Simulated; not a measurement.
# SiO2 (P3_121): Zr_Si, q = 0

One charge state (0) of a substitutional impurity in SiO2 (P3_121), run in a cell of 72 host atoms with 1 Si taken out and 1 Zr put in.

Method: plane-wave PAW DFT, r2SCAN; relaxation and single points of a defect supercell.

### 1. The structure

The cell holds 72 atoms: 23 Si, 48 O and 1 Zr. Its edges and angles: a = 9.842 Å, b = 9.842 Å, c = 10.833 Å, α = 90.0°, β = 90.0°, γ = 120.0°. It derives from SiO2 (space group P3_121). Nearest the centre at fractional (0.266, 0.266, 0.500): Zr10 at 0.00 Å, O9 at 1.61 Å, O14 at 1.61 Å, O16 at 1.62 Å, O4 at 1.62 Å, Si30 at 3.06 Å, Si38 at 3.06 Å, Si12 at 3.06 Å.

Structure file:

```xyz
72
Lattice="9.8422 0.0000 0.0000 -4.9211 8.5236 0.0000 0.0000 0.0000 10.8331" Properties=species:S:1:pos:R:3 pbc="T T T"
Si    1.3066    2.2631    0.0000
Si   -1.1539    1.9987    3.6110
Si    2.3079    0.0000    1.8055
O     0.3072    1.7610    4.2497
O     0.7818    3.6474    0.6387
O    -1.0891    3.1152    2.4442
O     1.3715    1.1466    1.1668
O     3.2424    0.6144    2.9723
O     2.7678    2.5008    4.7778
Zr    1.3066    2.2631    5.4165
Si   -1.1539    1.9987    9.0276
Si    2.3079    0.0000    7.2220
O     0.3072    1.7610    9.6663
O     0.7818    3.6474    6.0552
O    -1.0891    3.1152    7.8608
O     1.3715    1.1466    6.5833
O     3.2424    0.6144    8.3889
O     2.7678    2.5008   10.1944
Si   -1.1539    6.5249    0.0000
Si   -3.6145    6.2605    3.6110
Si   -0.1527    4.2618    1.8055
O    -2.1533    6.0228    4.2497
O    -1.6787    7.9092    0.6387
O    -3.5496    7.3770    2.4442
O    -1.0891    5.4084    1.1668
O     0.7818    4.8762    2.9723
O     0.3072    6.7626    4.7778
Si   -1.1539    6.5249    5.4165
Si   -3.6145    6.2605    9.0276
Si   -0.1527    4.2618    7.2220
O    -2.1533    6.0228    9.6663
O    -1.6787    7.9092    6.0552
O    -3.5496    7.3770    7.8608
O    -1.0891    5.4084    6.5833
O     0.7818    4.8762    8.3889
O     0.3072    6.7626   10.1944
Si    6.2277    2.2631    0.0000
Si    3.7672    1.9987    3.6110
Si    7.2290    0.0000    1.8055
O     5.2283    1.7610    4.2497
O     5.7029    3.6474    0.6387
O     3.8320    3.1152    2.4442
O     6.2926    1.1466    1.1668
O     8.1635    0.6144    2.9723
O     7.6889    2.5008    4.7778
Si    6.2277    2.2631    5.4165
Si    3.7672    1.9987    9.0276
Si    7.2290    0.0000    7.2220
O     5.2283    1.7610    9.6663
O     5.7029    3.6474    6.0552
O     3.8320    3.1152    7.8608
O     6.2926    1.1466    6.5833
O     8.1635    0.6144    8.3889
O     7.6889    2.5008   10.1944
Si    3.7672    6.5249    0.0000
Si    1.3066    6.2605    3.6110
Si    4.7684    4.2618    1.8055
O     2.7678    6.0228    4.2497
O     3.2424    7.9092    0.6387
O     1.3715    7.3770    2.4442
O     3.8320    5.4084    1.1668
O     5.7029    4.8762    2.9723
O     5.2283    6.7626    4.7778
Si    3.7672    6.5249    5.4165
Si    1.3066    6.2605    9.0276
Si    4.7684    4.2618    7.2220
O     2.7678    6.0228    9.6663
O     3.2424    7.9092    6.0552
O     1.3715    7.3770    7.8608
O     3.8320    5.4084    6.5833
O     5.7029    4.8762    8.3889
O     5.2283    6.7626   10.1944
```

Known beforehand: the electronic dielectric constant, (2.49, 2.49, 2.52), and the static one, (4.64, 4.64, 4.86), computed on the host (DFPT, PBEsol, on the r2SCAN cell), and a cell off the functional's own equilibrium shifts the ionic part.

The cell's shortest repeat is 9.8 Å.

### 2. Geometry, r2SCAN

Each atom starts 0.05 Å or so off its site in a random direction: a symmetric start keeps its symmetry, and would miss off-centre moves and Jahn–Teller distortions. Forces are taken at one point at (¼, ¼, ¼).

The input, q0.relax/input.yaml:

```yaml
crystal:
  lattice:
    - [4.92110207, 0.0, 0.0]
    - [-2.46055103, 4.2617994, 0.0]
    - [0.0, 0.0, 5.41653476]
  atoms:
    - { symbol: Si, position: [0.53102872, 0.53102872, 0.0] }
    - { symbol: Si, position: [0.0, 0.46897128, 0.66666667] }
    - { symbol: Si, position: [0.46897128, 0.0, 0.33333333] }
    - { symbol: O, position: [0.26903805, 0.413213, 0.78458424] }
    - { symbol: O, position: [0.586787, 0.85582505, 0.11791757] }
    - { symbol: O, position: [0.14417495, 0.73096195, 0.4512509] }
    - { symbol: O, position: [0.413213, 0.26903805, 0.21541576] }
    - { symbol: O, position: [0.73096195, 0.14417495, 0.5487491] }
    - { symbol: O, position: [0.85582505, 0.586787, 0.88208243] }
  supercell: [2, 2, 2]
  defects: [{ substitution: { at: 9, symbol: Zr } }]
basis:
  ecutwfc: 500
  xc_grid: 2
hamiltonian:
  xc: r2scan
  pseudopotentials: { kind: paw, paw: { folder: soft_1 } }
kpoints:
  mp_grid: { grid: [1, 1, 1], shift: [0.25, 0.25, 0.25] }
scf:
  occupations: { method: fixed }
  max_iter: 80
output:
  forces: true
  charged_corrections: { epsilon: [2.49, 2.49, 2.52], static_epsilon: [4.64, 4.64, 4.86] }
relax:
  f_tol: 0.02
  max_steps: 80
  random_displacement: { amplitude: 0.05, seed: 8019 }
checkpoint:
  write: "../q0.relax.run"
  compress: false
  write_wavefunctions: true
  write_every: 100000
```

Run with:

```
$ dft run input.yaml --threads 4 --pin off --max-ram 15073MiB --backend cpu --events-out ev --progress --plain --runs-dir out
```

Numbers of over 12 decimals in the logs are rounded to 6 here.

The log of the run:

```text
[... repeated set-up lines and file paths are left out, and long positions are rounded to six places ...]
Engine: dft, aarch64-unknown-linux-gnu
Pseudopotentials: kind: paw
Pseudopotential: Si, paw, valence charge 4, recommended cutoff 500 eV (meta_gga), soft_1/Si.paw
Pseudopotential: O, paw, valence charge 6, recommended cutoff 500 eV (meta_gga), soft_1/O.paw
Pseudopotential: Zr, paw, valence charge 12, recommended cutoff 500 eV (meta_gga), soft_1/Zr.paw
Functional definition: r2SCAN
  parameter k0 = 0.174
  parameter k1 = 0.065
  parameter a1 = 4.9479
  exchange = r2scan_x(k0 = k0, k1 = k1, a1 = a1)
  correlation = r2scan_c
Crystal: 72 atoms, lattice volume = 908.797 Å³
Basis set: ecut = 500 eV, 23025 PW (Γ), exchange–correlation on 144×144×160 points (8 copies of the dense FFT grid, shifted against one another)
Bands: 268, of which v1, the nominal top of the filled ones, is band 196 counted from 1 (195 counted from 0)
Symmetry: 1 space group operations
k-points: 1
Non-local potential: Si, projectors of the file, l = 0: 2, l = 1: 2, l = 2: 1
Non-local potential: O, projectors of the file, l = 0: 2, l = 1: 2, l = 2: 1
Non-local potential: Zr, projectors of the file, l = 0: 3, l = 1: 2, l = 2: 2, l = 3: 1
PAW form: soft (Blöchl's): semilocal exchange-correlation on the pseudo side does not see the compensation charge
PAW frozen core: Si, regenerated for the run's functional (the file was generated under x = pbe(κ = 0.804, μ = 0.219515), c = pbe(β = 0.066725))
PAW frozen core: O, regenerated for the run's functional (the file was generated under x = pbe(κ = 0.804, μ = 0.219515), c = pbe(β = 0.066725))
PAW frozen core: Zr, regenerated for the run's functional (the file was generated under x = pbe(κ = 0.804, μ = 0.219515), c = pbe(β = 0.066725))
PAW one-centre angular grid: Si, 302 points (default); XC on 160 Gauss nodes
PAW one-centre angular grid: O, 302 points (default); XC on 160 Gauss nodes
PAW one-centre angular grid: Zr, 590 points (default); XC on 160 Gauss nodes
Initial density: superposition of atomic densities (chi_scale 0.1, normalization cell, long waves kept (reshape's long-wave potential 0.43 eV rms))
Initial wavefunctions: pseudopotential atomic-orbital guess
Functional: x = r2scan, c = r2scan; τ floored in thin density (d = 2e-4 eV/Å³)
SCF iter   1: F=—  HF=-46303.984620 eV  |F-HF|=—  |Δ(HF+E_count)|=         —  Δρ=1.33e-1  dr2=1.62e2  dr2_τ=1.81e1  ethr=3.10e-3  ⟨swp⟩=5.0  Hψ=877  notcnv=0  defer=70
preconditioner: auto → Resta (q_TF=auto, 2.372 Å⁻¹)  ε∞=2.6  [insulator: Δε(μ)=5.032 eV  Ē_g=18.893 eV  n_scr=212 (ndim 8)  ℏωp=24.1 eV  f_vac=0.004  ε∞_Penn≈2.6]
SCF iter   2: F=—  HF=-46263.482899 eV  |F-HF|=—  |Δ(HF+E_count)|=    4.05e1  Δρ=4.50e-2  dr2=1.35e1  dr2_τ=2.85e0  ethr=3.10e-3  ⟨swp⟩=4.0  Hψ=633  notcnv=0  defer=69
SCF iter   3: F=—  HF=-46265.166197 eV  |F-HF|=—  |Δ(HF+E_count)|=    1.68e0  Δρ=2.08e-2  dr2=2.62e0  dr2_τ=1.90e-1  ethr=3.10e-3  ⟨swp⟩=3.0  Hψ=381  notcnv=0  defer=69
SCF iter   4: F=—  HF=-46265.405314 eV  |F-HF|=—  |Δ(HF+E_count)|=   2.39e-1  Δρ=3.91e-3  dr2=8.82e-2  dr2_τ=2.54e-2  ethr=6.67e-4  ⟨swp⟩=4.0  Hψ=478  notcnv=0  defer=70
SCF iter   5: F=—  HF=-46265.434828 eV  |F-HF|=—  |Δ(HF+E_count)|=   2.95e-2  Δρ=1.33e-3  dr2=1.18e-2  dr2_τ=1.66e-3  ethr=2.25e-5  ⟨swp⟩=3.0  Hψ=354  notcnv=0  defer=70
SCF iter   6: F=—  HF=-46265.436914 eV  |F-HF|=—  |Δ(HF+E_count)|=   2.09e-3  Δρ=5.07e-4  dr2=1.65e-3  dr2_τ=3.03e-4  ethr=3.01e-6  ⟨swp⟩=2.0  Hψ=397  notcnv=0  defer=70
SCF iter   7: F=—  HF=-46265.438322 eV  |F-HF|=—  |Δ(HF+E_count)|=   1.41e-3  Δρ=8.57e-5  dr2=6.00e-5  dr2_τ=6.90e-6  ethr=4.20e-7  ⟨swp⟩=2.0  Hψ=465  notcnv=0  defer=70
SCF iter   8: F=-46265.438391 eV  HF=-46265.438394 eV  |F-HF|=2.67e-6  |Δ(HF+E_count)|=   7.18e-5  Δρ=3.61e-5  dr2=8.62e-6  dr2_τ=1.00e-6  ethr=2.55e-9  ⟨swp⟩=5.0  Hψ=993  notcnv=0
SCF 1 converged in 8 iterations: F = -46265.438391 eV  dr2 = 8.62e-6
  greatest PAW one-centre occupation: 1.011 electrons in one spin orbital (limit 2), on the Zr atom at site 9 (counted from 0), in its partial waves of l = 0
relax step   1: F+E_penalty+E_count = -46265.43839127 eV  Δ(F+E_penalty+E_count) = +0.000e0 eV  max|allowed force component| = 2.284e1 eV/Å  Δτ_max = 0.0000 Å  (8 SCF iters, dr2 threshold 1.00e-5 eV, accepted)
[... the SCF cycles and remarks between the steps are left out from here to the last step ...]
relax step   2: F+E_penalty+E_count = -46275.27749704 eV  Δ(F+E_penalty+E_count) = -9.839e0 eV  max|allowed force component| = 6.931e0 eV/Å  Δτ_max = 0.1906 Å  (6 SCF iters, dr2 threshold 1.00e-4 eV, accepted)
relax step   3: F+E_penalty+E_count = -46278.17551536 eV  Δ(F+E_penalty+E_count) = -2.898e0 eV  max|allowed force component| = 1.157e0 eV/Å  Δτ_max = 0.1582 Å  (6 SCF iters, dr2 threshold 1.00e-4 eV, accepted)
relax step   4: F+E_penalty+E_count = -46278.80815784 eV  Δ(F+E_penalty+E_count) = -6.326e-1 eV  max|allowed force component| = 3.025e-1 eV/Å  Δτ_max = 0.2000 Å  (7 SCF iters, dr2 threshold 8.36e-5 eV, accepted)
relax step   5: F+E_penalty+E_count = -46278.88330100 eV  Δ(F+E_penalty+E_count) = -7.514e-2 eV  max|allowed force component| = 2.314e-1 eV/Å  Δτ_max = 0.0922 Å  (7 SCF iters, dr2 threshold 5.72e-6 eV, accepted)
relax step   6: F+E_penalty+E_count = -46278.88638297 eV  Δ(F+E_penalty+E_count) = -3.082e-3 eV  max|allowed force component| = 7.543e-2 eV/Å  Δτ_max = 0.0172 Å  (6 SCF iters, dr2 threshold 3.66e-6 eV, accepted)
relax step   7: F+E_penalty+E_count = -46278.88673624 eV  Δ(F+E_penalty+E_count) = -3.533e-4 eV  max|allowed force component| = 2.801e-3 eV/Å  Δτ_max = 0.0058 Å  (6 SCF iters, dr2 threshold 6.05e-7 eV, accepted)
iter 1 solved again at ethr=3.27e-11 eV; its pass at ethr=3.10e-3 eV (dr2=1.28e-7 eV) is discarded
SCF iter   1: F=—  HF=-46278.886736 eV  |F-HF|=—  |Δ(HF+E_count)|=         —  Δρ=4.36e-6  dr2=1.28e-7  dr2_τ=1.32e-8  ethr=3.27e-11  ⟨swp⟩=1.0  Hψ=610  notcnv=0  defer=63
SCF iter   2: F=-46278.886736 eV  HF=-46278.886736 eV  |F-HF|=1.37e-8  |Δ(HF+E_count)|=   2.19e-8  Δρ=1.87e-6  dr2=2.73e-8  dr2_τ=1.01e-9  ethr=2.55e-11  ⟨swp⟩=2.0  Hψ=820  notcnv=0
SCF 8 converged in 2 iterations: F = -46278.886736 eV  dr2 = 2.73e-8
relax step   8: F+E_penalty+E_count = -46278.88673627 eV  Δ(F+E_penalty+E_count) = -2.844e-8 eV  max|allowed force component| = 2.811e-3 eV/Å  Δτ_max = 0.0000 Å  (2 SCF iters, accepted)
NSCF: frozen V_eff on 1 k-points
the band table was solved once a step of the walk had ended and its energy, with any forces and stress, was formed, with the checks that follow a solve (1433 applications of the Hamiltonian). They found nothing against the state; [...]
iter 1 solved again at ethr=6.98e-12 eV; its pass at ethr=3.10e-3 eV (dr2=2.74e-8 eV) is discarded
SCF iter   1: F=—  HF=-46278.886736 eV  |F-HF|=—  |Δ(HF+E_count)|=         —  Δρ=1.87e-6  dr2=2.73e-8  dr2_τ=1.01e-9  ethr=6.98e-12  ⟨swp⟩=1.0  Hψ=747  notcnv=0
SCF iter   2: F=-46278.886736 eV  HF=-46278.886736 eV  |F-HF|=2.29e-9  |Δ(HF+E_count)|=   6.82e-9  Δρ=8.46e-7  dr2=6.96e-9  dr2_τ=1.51e-10  ethr=6.98e-12  ⟨swp⟩=3.0  Hψ=616  notcnv=0
SCF 9 converged in 2 iterations: F = -46278.886736 eV  dr2 = 6.96e-9
NSCF: frozen V_eff on 1 k-points
the band table was solved once a step of the walk had ended and its energy, with any forces and stress, was formed, with the checks that follow a solve (937 applications of the Hamiltonian). They found nothing against the state; [...]
SCF converged after 2 iterations
Free energy (F): -46278.886736 eV
Harris-Foulkes:  -46278.886736 eV  (|F-HF|=2.29e-9)
Internal energy: -46278.886736 eV  (E = F + TS)
E sigma→0 (E₀):  -46278.886736 eV
Fermi energy:    2.240884 eV
--- Per-component energies (eV) ---
  E_band       = -2042.884365
  E_kinetic    = 9671.949295
  E_local      = -24128.497599  (includes V_loc(G=0)·N_el)
  E_nonlocal   = 3043.963854
  E_hartree    = 8854.421284
  E_xc         = -4819.548790
  E_vxc        = -6376.242788  (∫ρ·V_xc dr)
  E_paw        = -22865.159197  (= ΣΔE_a)
  E_vpaw       = -2361.618793  (= ΣTr[D̂ρ^β])
  E_aug_tail   = 0.013488  (compensation charges beyond the density's cutoff)
  E_vtau       = 398.705672  (kinetic-family band-sum trace: ∫τ·v_τ [+ j·A + Jᵃ·Aᵃ] dr)
  E_ewald      = -16032.573195
  E_core_change = -3.455877  (= ΣΔE_core)
  E_smearing   = -0.000000  (= −TS)
  E_closure    = 0.000000  (closes the sum)
  Σ components = -46278.886736   (vs F -46278.886736, Δ=0.00e0)
--- Forces (eV/Å), atoms counted from 1 ---
  atom   1  Si    -0.00054389    -0.00002308    -0.00092770
  atom   2  Si     0.00144729     0.00058916     0.00048759
  [... 1 atom left out ...]
  atom   4  O     -0.00124788    -0.00021170    -0.00169600
  [... 4 atoms left out ...]
  atom   9  O     -0.00157969    -0.00127456     0.00034424
  atom  10  Zr     0.00005215     0.00007337     0.00062759
  [... 1 atom left out ...]
  atom  12  Si    -0.00055352     0.00085247     0.00195974
  [... 1 atom left out ...]
  atom  14  O      0.00010339    -0.00127482    -0.00105986
  [... 1 atom left out ...]
  atom  16  O      0.00008511    -0.00001703     0.00012355
  [... 13 atoms left out ...]
  atom  30  Si    -0.00141433     0.00178097     0.00091591
  [... 1 atom left out ...]
  atom  32  O      0.00075625    -0.00080833    -0.00040576
  [... 5 atoms left out ...]
  atom  38  Si     0.00056175     0.00041498     0.00057435
  [... 34 atoms left out ...]
  max |Σ_I F_I| component: 8.29e-4 eV/Å
--- Band table (eV) ---
  k-point 0: bands = ["-45.6353", "-23.4603", "-23.3814", "-23.3710", [... 260 left out ...] "14.9773", "15.0304", "15.0448", "15.1013"]
--- Relaxed structure (8 steps of the walk, 8 accepted, 0 SCFs on fresh bases) ---
  F+E_penalty+E_count = -46278.88673627 eV   max|allowed force component| = 2.811e-3 eV/Å
  atoms:
    - { symbol: Si, position: [0.273112, 0.272881, 0.000262] }
    - { symbol: Si, position: [-0.003546, 0.228919, 0.322228] }
    [... 1 atom left out ...]
    - { symbol: O, position: [0.135401, 0.199249, 0.364972] }
    [... 4 atoms left out ...]
    - { symbol: O, position: [0.480108, 0.309706, 0.437548] }
    - { symbol: Zr, position: [0.284908, 0.284656, 0.500280] }
    [... 1 atom left out ...]
    - { symbol: Si, position: [0.229118, -0.003754, 0.678323] }
    [... 1 atom left out ...]
    - { symbol: O, position: [0.309824, 0.479854, 0.562882] }
    [... 1 atom left out ...]
    - { symbol: O, position: [0.199497, 0.135245, 0.635658] }
    [... 13 atoms left out ...]
    - { symbol: Si, position: [0.230705, 0.522531, 0.674794] }
    [... 1 atom left out ...]
    - { symbol: O, position: [0.290465, 0.942416, 0.558228] }
    [... 5 atoms left out ...]
    - { symbol: Si, position: [0.522711, 0.230458, 0.325685] }
    [... 34 atoms left out ...]
```

Elapsed: 2.6 min, on 4 threads of Arm Neoverse V1, shared host; peak memory 2.1 GiB.

The steps of the relaxation:

| step | energy less that of the first step (eV) | largest force component (eV/Å) |
| --- | --- | --- |
| 1 | 0.0000 | 22.8363 |
| 2 | -9.8391 | 6.9310 |
| 3 | -12.7371 | 1.1567 |
| 4 | -13.3698 | 0.3025 |
| 5 | -13.4449 | 0.2314 |
| 6 | -13.4480 | 0.0754 |
| 7 | -13.4483 | 0.0028 |
| 8 | -13.4483 | 0.0028 |

The atoms that moved most (Å, from the sites as typed, ahead of the random displacement, the mean shift of all atoms taken out):

| atom | dx | dy | dz | length |
| --- | --- | --- | --- | --- |
| O9 | 0.430 | 0.137 | -0.041 | 0.453 |
| O14 | -0.097 | 0.441 | 0.040 | 0.453 |
| O16 | -0.077 | 0.004 | 0.300 | 0.310 |
| O34 | -0.204 | 0.182 | 0.144 | 0.310 |
| O40 | 0.260 | -0.087 | -0.144 | 0.309 |
| O4 | 0.042 | -0.065 | -0.299 | 0.308 |
| O42 | 0.182 | -0.121 | -0.157 | 0.269 |
| O35 | -0.195 | 0.097 | 0.156 | 0.268 |

The largest force component ends at 0.0028 eV/Å, within the tolerance of 0.02 eV/Å. The energy fell by 13.45 eV, counted from the randomly displaced start.

Neighbours of Zr10 at the end:

| atom | distance (Å) |
| --- | --- |
| O14 | 1.934 |
| O9 | 1.934 |
| O4 | 1.945 |
| O16 | 1.945 |
| Si12 | 3.244 |
| Si2 | 3.244 |
| Si38 | 3.254 |
| Si30 | 3.254 |

(Continued in part 2 of 2.)

[Logs are printed without paths, hosts, clocks, repeated set-up lines and the standing remarks that a program may print on its own settings, such as how far it seeks lower states.]

[Hosts, paths, dates, database ids (printed as entryN), source tags and the programs' standing remarks are cut or masked in the printed files.]

[A defect's name tells the site on which it was built; relaxed atoms can leave that site.]

[For some hosts the program warned that the k-mesh of the response run may be too coarse for force constants and the static dielectric constant; such warnings are not shown here.]
